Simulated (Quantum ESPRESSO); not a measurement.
# HoAs: parallel and opposed starts

Aim: find out which collinear order of HoAs costs least.

Main program and level: Quantum ESPRESSO 7.5; PBE; plane waves with SSSP 1.3 efficiency PBE potentials, no spin-orbit coupling.

This is a report of a sequence of runs, with most program output left out.

### 1. Set-up

It takes space group Fm-3m (No. 225, cubic). The conventional cell has a = 5.769 Å, b = 5.769 Å, c = 5.769 Å, α = 90.00°, β = 90.00°, γ = 90.00°. Nearest to Ho lie 6 As at 2.88 Å. As has 6 Ho at 2.88 Å nearest. Farther neighbours are not listed.

The cell comes from the Crystallography Open Database.

### 2. Start 1: ferro +

The signs are those of the starting moments on the seeded atoms, the atoms that are given a moment.

pw.in

```
&CONTROL
  calculation = 'scf'
  prefix = 'pwscf'
  outdir = './tmp'
  pseudo_dir = './pseudo'
  disk_io = 'nowf'
/
&SYSTEM
  ibrav = 0
  celldm(1) = 8
  nat = 2
  ntyp = 2
  ecutwfc = 50
  ecutrho = 400
  nbnd = 22
  occupations = 'smearing'
  smearing = 'fd'
  degauss = 0.00734986
  nspin = 2
  starting_magnetization(1) = 0.1905
  starting_magnetization(2) = 0
/
&ELECTRONS
  conv_thr = 4d-09
  electron_maxstep = 150
  mixing_beta = 0.3
/
ATOMIC_SPECIES
Ho    164.9303 Ho.paw.z_21.atompaw.wentzcovitch.v1.2.upf
As     74.9216 As.pbe-n-rrkjus_psl.0.2.UPF
CELL_PARAMETERS alat
   0.0000000000000    0.6813643758104    0.6813643758104
   0.6813643758104    0.0000000000000    0.6813643758104
   0.6813643758104    0.6813643758104    0.0000000000000
ATOMIC_POSITIONS crystal
Ho      0.5000000000    0.5000000000    0.5000000000
As      0.0000000000    0.0000000000    0.0000000000
K_POINTS automatic
8 8 8 0 0 0
```

On the command line:

```
OMP_NUM_THREADS=1 mpirun -n 2 pw.x -nk 2 -in pw.in > pw.out
```

The job ended after 2.7 min (2 MPI ranks of Arm Neoverse N1, shared host; peak memory 0.6 GiB; 5.4 min of CPU time).

Spin moment in the atom's sphere by atom:

```
atom  spin moment in the atom's sphere (μB)
 Ho1                                   3.74
 As2                                   0.04
```

Numbers from this step:

* smearing term TS: 0.4356 eV
* magnetization: 3.844 μB
* absolute magnetization: 3.844 μB
* final state: ferromagnetic

### 3. Run 2, typed as antiferro q=(0,1/2,1/2) +−

The cell is doubled to 4 atoms to hold this order. The wavevector q is in fractions of the reciprocal vectors of the crystal's primitive cell, as the cells of these inputs are built from it; moments change sign between cells as cos(2π q·R).

pw.in

```
&CONTROL
  calculation = 'scf'
  prefix = 'pwscf'
  outdir = './tmp'
  pseudo_dir = './pseudo'
  disk_io = 'nowf'
/
&SYSTEM
  ibrav = 0
  celldm(1) = 8
  nat = 4
  ntyp = 3
  ecutwfc = 50
  ecutrho = 400
  nbnd = 35
  occupations = 'smearing'
  smearing = 'fd'
  degauss = 0.00734986
  nspin = 2
  starting_magnetization(1) = 0.1905
  starting_magnetization(2) = -0.1905
  starting_magnetization(3) = 0
/
&ELECTRONS
  conv_thr = 8d-09
  electron_maxstep = 150
  mixing_beta = 0.3
/
ATOMIC_SPECIES
Ho1   164.9303 Ho.paw.z_21.atompaw.wentzcovitch.v1.2.upf
Ho2   164.9303 Ho.paw.z_21.atompaw.wentzcovitch.v1.2.upf
As     74.9216 As.pbe-n-rrkjus_psl.0.2.UPF
CELL_PARAMETERS alat
   0.0000000000000    0.6813643758104    0.6813643758104
   1.3627287516208    0.0000000000000    1.3627287516208
   1.3627287516208    0.6813643758104    0.6813643758104
ATOMIC_POSITIONS crystal
Ho1     0.5000000000    0.0000000000    0.5000000000
Ho2     0.5000000000    0.5000000000    0.5000000000
As      0.0000000000    0.0000000000    0.0000000000
As      0.0000000000    0.5000000000    0.0000000000
K_POINTS automatic
8 4 8 0 0 0
```

The job ended after 35 min (2 MPI ranks; peak memory 1.2 GiB).

Residual by cycle:

cycle, log10 residual and a bar from the least value:
```
        1        1.8 ###########################
        7        2.1 #############################
       12        2.2 ##############################
       18        1.9 ############################
       24        0.1 ################
       30       -0.7 ##########
       35       -1.0 #########
       41       -2.0 #
       47       -1.5 #####
       53       -1.4 ######
       58       -2.2 
       64       -1.5 #####
```

The run was cut off at its time limit.

After 64 cycles the residual stands at 0.030.

### 4. Start 3: antiferro q=(0,0,1/2) +−

The cell is doubled to 4 atoms to hold this order.

pw.in: that of step 3 with these lines changed.

```diff
@@ -34,10 +34,10 @@
    0.0000000000000    0.6813643758104    0.6813643758104
-   1.3627287516208    0.0000000000000    1.3627287516208
-   1.3627287516208    0.6813643758104    0.6813643758104
+   0.6813643758104    0.0000000000000    0.6813643758104
+   1.3627287516208    1.3627287516208    0.0000000000000
 ATOMIC_POSITIONS crystal
-Ho1     0.5000000000    0.0000000000    0.5000000000
-Ho2     0.5000000000    0.5000000000    0.5000000000
+Ho1     0.5000000000    0.5000000000    0.2500000000
+Ho2     0.5000000000    0.5000000000    0.7500000000
 As      0.0000000000    0.0000000000    0.0000000000
-As      0.0000000000    0.5000000000    0.0000000000
+As      0.0000000000    0.0000000000    0.5000000000
 K_POINTS automatic
-8 4 8 0 0 0
+8 8 4 0 0 0
```

It took 41 min on 2 MPI ranks; peak memory 1.2 GiB.

Residual by cycle:

cycle, log10 residual and a bar from the least value:
```
        1        1.8 #############################
       11        1.0 #########################
       20        2.0 ##############################
       30        0.7 #######################
       40        0.7 #######################
       50       -2.3 #######
       59       -2.0 #########
       69       -2.3 #######
       79       -2.0 #########
       89       -2.4 #######
       98       -2.5 #######
      108       -3.7
```

The run was cut off at its time limit.

After 108 cycles the residual stands at 1.9e-4.

### 5. Run 4 (no spin polarisation)

pw.in

```
&CONTROL
  calculation = 'scf'
  prefix = 'pwscf'
  outdir = './tmp'
  pseudo_dir = './pseudo'
  disk_io = 'nowf'
/
&SYSTEM
  ibrav = 0
  celldm(1) = 8
  nat = 2
  ntyp = 2
  ecutwfc = 50
  ecutrho = 400
  nbnd = 20
  occupations = 'smearing'
  smearing = 'fd'
  degauss = 0.00734986
/
&ELECTRONS
  conv_thr = 4d-09
  electron_maxstep = 150
  mixing_beta = 0.3
/
ATOMIC_SPECIES
Ho    164.9303 Ho.paw.z_21.atompaw.wentzcovitch.v1.2.upf
As     74.9216 As.pbe-n-rrkjus_psl.0.2.UPF
CELL_PARAMETERS alat
   0.0000000000000    0.6813643758104    0.6813643758104
   0.6813643758104    0.0000000000000    0.6813643758104
   0.6813643758104    0.6813643758104    0.0000000000000
ATOMIC_POSITIONS crystal
Ho      0.5000000000    0.5000000000    0.5000000000
As      0.0000000000    0.0000000000    0.0000000000
K_POINTS automatic
8 8 8 0 0 0
```

Elapsed: 96 s, on 2 MPI ranks; peak memory 0.55 GiB.

Read from the output:

```yaml
smearing_term_ts: 0.6641 eV
final_state: non-magnetic (no spin polarisation)
```

### 6. An input with a fault

As a test, an input with a fault in it is run.

pw.in

```
&CONTROL
  calculation = 'scf'
  prefix = 'pwscf'
  outdir = './tmp'
  pseudo_dir = './pseudo'
  disk_io = 'nowf'
/
&SYSTEM
  ibrav = 0
  nat = 2
  ntyp = 2
  ecutwfc = 50
  ecutrho = 400
  nbnd = 22
  occupations = 'smearing'
  smearing = 'fd'
  degauss = 0.00734986
  nspin = 2
  starting_magnetization(1) = 0.1905
  starting_magnetization(2) = 0
/
&ELECTRONS
  conv_thr = 4d-09
  electron_maxstep = 100
  mixing_beta = 0.3
/
ATOMIC_SPECIES
Ho    164.9303 Ho.paw.z_21.atompaw.wentzcovitch.v1.2.upf
As     74.9216 As.pbe-n-rrkjus_psl.0.2.UPF
CELL_PARAMETERS angstrom
   0.0000000000    2.8845000000    2.8845000000
   2.8845000000    0.0000000000    2.8845000000
   2.8845000000    2.8845000000    0.0000000000
ATOMIC_POSITIONS crystal
Ho      0.5000000000    0.5000000000    0.5000000000
As      0.0000000000    0.0000000000    0.0000000000
K_POINTS automatic
8 8 8 0 0 0
HUBBARD {atomic}
U Ho-4f 25.0000
```

Elapsed: 2.8 min, on 2 MPI ranks; peak memory 0.61 GiB.

Convergence was reached, yet the input spoils the result.

The fault in the input: an enormous U.

### 7. The states side by side

An order is kept where moments of 0.15 μB or more survive with the typed signs; meshes match where a doubled cell samples the same k points as the first cell.

Orders:

```
               start    final state  typed order kept  energy over the lowest (meV a seeded atom)  largest site moment (μB)  net moment (μB a cell of the first run)  mesh matched  CPU time (s)
             ferro +  ferromagnetic               yes                                           0                     3.737                                    3.844           yes         323.3
no spin polarisation   non-magnetic                 -                                        2019                         0                                        0           yes         192.1
```

### 8. The lowest state again, with its states saved

pw.in

```
&CONTROL
  calculation = 'scf'
  prefix = 'pwscf'
  outdir = './tmp'
  pseudo_dir = './pseudo'
  disk_io = 'low'
/
&SYSTEM
  ibrav = 0
  celldm(1) = 8
  nat = 2
  ntyp = 2
  ecutwfc = 50
  ecutrho = 400
  nbnd = 26
  occupations = 'smearing'
  smearing = 'fd'
  degauss = 0.00734986
  nspin = 2
  starting_magnetization(1) = 0.1905
  starting_magnetization(2) = 0
/
&ELECTRONS
  conv_thr = 4d-09
  electron_maxstep = 150
  mixing_beta = 0.3
/
ATOMIC_SPECIES
Ho    164.9303 Ho.paw.z_21.atompaw.wentzcovitch.v1.2.upf
As     74.9216 As.pbe-n-rrkjus_psl.0.2.UPF
CELL_PARAMETERS alat
   0.0000000000000    0.6813643758104    0.6813643758104
   0.6813643758104    0.0000000000000    0.6813643758104
   0.6813643758104    0.6813643758104    0.0000000000000
ATOMIC_POSITIONS crystal
Ho      0.5000000000    0.5000000000    0.5000000000
As      0.0000000000    0.0000000000    0.0000000000
K_POINTS automatic
8 8 8 0 0 0
```

Wall time 2.1 min (2 MPI ranks); peak memory 0.6 GiB; 4.2 min of CPU time.

Numbers from this step:

| Quantity | Value |
| --- | --- |
| smearing term TS | 0.4356 eV |
| magnetization | 3.844 μB |
| absolute magnetization | 3.844 μB |
| final state | ferromagnetic |
| largest moment | 3.737 μB |

### 9. Projections on atomic orbitals

projwfc.x projects the saved states on orthogonalised atomic orbitals of the pseudopotential files.

Run time: 6.1 s. Hardware: 2 MPI ranks; peak memory 0.24 GiB; 12 s of CPU time.

```
atom  moment in the sphere (μB)  Löwdin moment (μB)  Löwdin charge (e)
 Ho1                      3.737               3.762             20.749
 As2                      0.042               0.087              5.219
```

### 10. What came out

| Item | Value |
| --- | --- |
| state of the parallel start | ferromagnetic (from ferro +) |
| largest site moment | 3.74 μB |
| state without moments | 2019 meV a seeded atom higher |

The largest moment reads 3.74 μB in the sphere and 3.76 μB by Löwdin projection; a site moment hangs on how space is shared out. No opposed start converged, so the orders are not ranked. Open 4f shells have many stationary orbital fillings, so the state need not be the lowest, and spin-only moments miss the orbital part. Without a U the 4f states are treated as itinerant, which they seldom are. Energies are free energies at an electronic temperature of 1160 K, which lowers moments and differences where the moments are itinerant.

[Logs and program files are shortened in this print: banners, set-up blocks, solver, clock and traceback lines can be left out without a mark of their own.]

[Logs are printed without paths, hosts, clocks, repeated set-up lines and the standing remarks that a program may print on its own settings, such as how far it seeks lower states.]

[Hosts, paths, dates, database ids (printed as entryN), source tags and the programs' standing remarks are cut or masked in the printed files.]

[Where a cell is said to come from a database of computed structures, the database is the Materials Project.]
